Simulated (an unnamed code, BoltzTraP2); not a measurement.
The system is MgI2, space group P-3m1.

```xyz
3
Lattice="4.1400 0.0000 0.0000 -2.0700 3.5853 0.0000 0.0000 0.0000 6.8800" Properties=species:S:1:pos:R:3 pbc="T T T"
Mg    0.0000    0.0000    0.0000
I     0.0000    2.3902    1.6431
I     2.0700    1.1951    5.2369
```

Method: DFT LDA, scalar-relativistic, plane waves, PAW (unnamed code). Run with cutoff 420 eV, 6×6×4 k-mesh, fixed occupations. The relaxation-time mobilities include in-scattering, computed again from the inputs after a first pass without it. The continuum model cannot tell whether a carrier traps itself on a few atoms, as holes do in many halides and oxides. Two models stand side by side: the polaron model dresses the carrier and counts polar modes alone, while the relaxation-time model keeps the bare mass and adds acoustic and impurity scattering, so their mobilities need not agree. Hellwarth's formula also reads low where kT is well under the phonon energy, by about 3kT/2ħω.

The database entry behind the starting cell has ideal inner coordinates that were not refined, so it need not match the best structure at ambient conditions.

Question: Give the ε₀ (ions relaxed, fixed cell) at this level of theory.

With one main axis (trigonal system), two principal values must be equal and the third, along that axis, is free. Polar modes add to the electronic screening, so the static value lies above ε∞ (4.34 on average), here by 3.24. The principal values of the ε₀ (ions relaxed, fixed cell) are 4.67, 9.03 and 9.03.

ε₀ (ions relaxed, fixed cell):

```
9.03 0.00 0.00
0.00 9.03 0.00
0.00 0.00 4.67
```

Wall times in the study that this comes from, which may hold more runs than are used here (MgI2, 3 atoms), all on 2 threads of AMD EPYC 9R45 (Zen 5), shared host:

| program | run | level | k-mesh | cutoff | dense mesh | runs | wall time |
| --- | --- | --- | --- | --- | --- | --- | --- |
| unnamed code | SCF | LDA | 6×6×4 | 420 eV | – | 1 | 0.67 s |
| unnamed code | relaxation of atoms | LDA | 6×6×4 | 420 eV | – | 3 | 2.9 to 6 s each |
| unnamed code | SCF, dense-mesh levels and bands, from a saved state | LDA | 6×6×4 | 420 eV | 18×18×8 | 1 | 5.8 s |
| unnamed code | SCF and states at listed k-points, from a saved state | LDA | 6×6×4 | 420 eV | – | 3 | 1.1 to 4.2 s each |
| BoltzTraP2 | BoltzTraP2 interpolation and integration | LDA | – | – | 18×18×8 | 1 | 3.5 s |
| unnamed code | relaxation of atoms and states at listed k-points | LDA | 6×6×4 | 420 eV | – | 6 | 2.4 to 4.5 s each |
| unnamed code | DFPT phonons | LDA | 6×6×4 | 420 eV | – | 1 | 39 s |
| unnamed code | SCF | PBE, spin-orbit | 6×6×4 | 420 eV | – | 1 | 4.6 s |
| unnamed code | SCF, dense-mesh levels and bands, from a saved state | PBE, spin-orbit | 6×6×4 | 420 eV | 18×18×8 | 1 | 66 s |
| unnamed code | SCF and states at listed k-points, from a saved state | PBE, spin-orbit | 6×6×4 | 420 eV | – | 3 | 7.8 to 47 s each |
| BoltzTraP2 | BoltzTraP2 interpolation and integration | PBE, spin-orbit | – | – | 18×18×8 | 1 | 3.3 s |
| unnamed code | SCF | PBEsol | 6×6×4 | 1142.9 eV | – | 1 | 2.1 s |
| unnamed code | SCF, dense-mesh levels and bands, from a saved state | PBEsol | 6×6×4 | 1142.9 eV | 18×18×8 | 1 | 16 s |
| unnamed code | SCF and states at listed k-points, from a saved state | PBEsol | 6×6×4 | 1142.9 eV | – | 3 | 2.6 to 12 s each |
| BoltzTraP2 | BoltzTraP2 interpolation and integration | PBEsol | – | – | 18×18×8 | 1 | 4 s |

[Launcher and loader lines and one remark on files are left out of these logs.]

[Logs are printed without paths, hosts, clocks, repeated set-up lines and the standing remarks that a program may print on its own settings, such as how far it seeks lower states.]

[Hosts, paths, dates, database ids (printed as entryN), source tags and the programs' standing remarks are cut or masked in the printed files.]
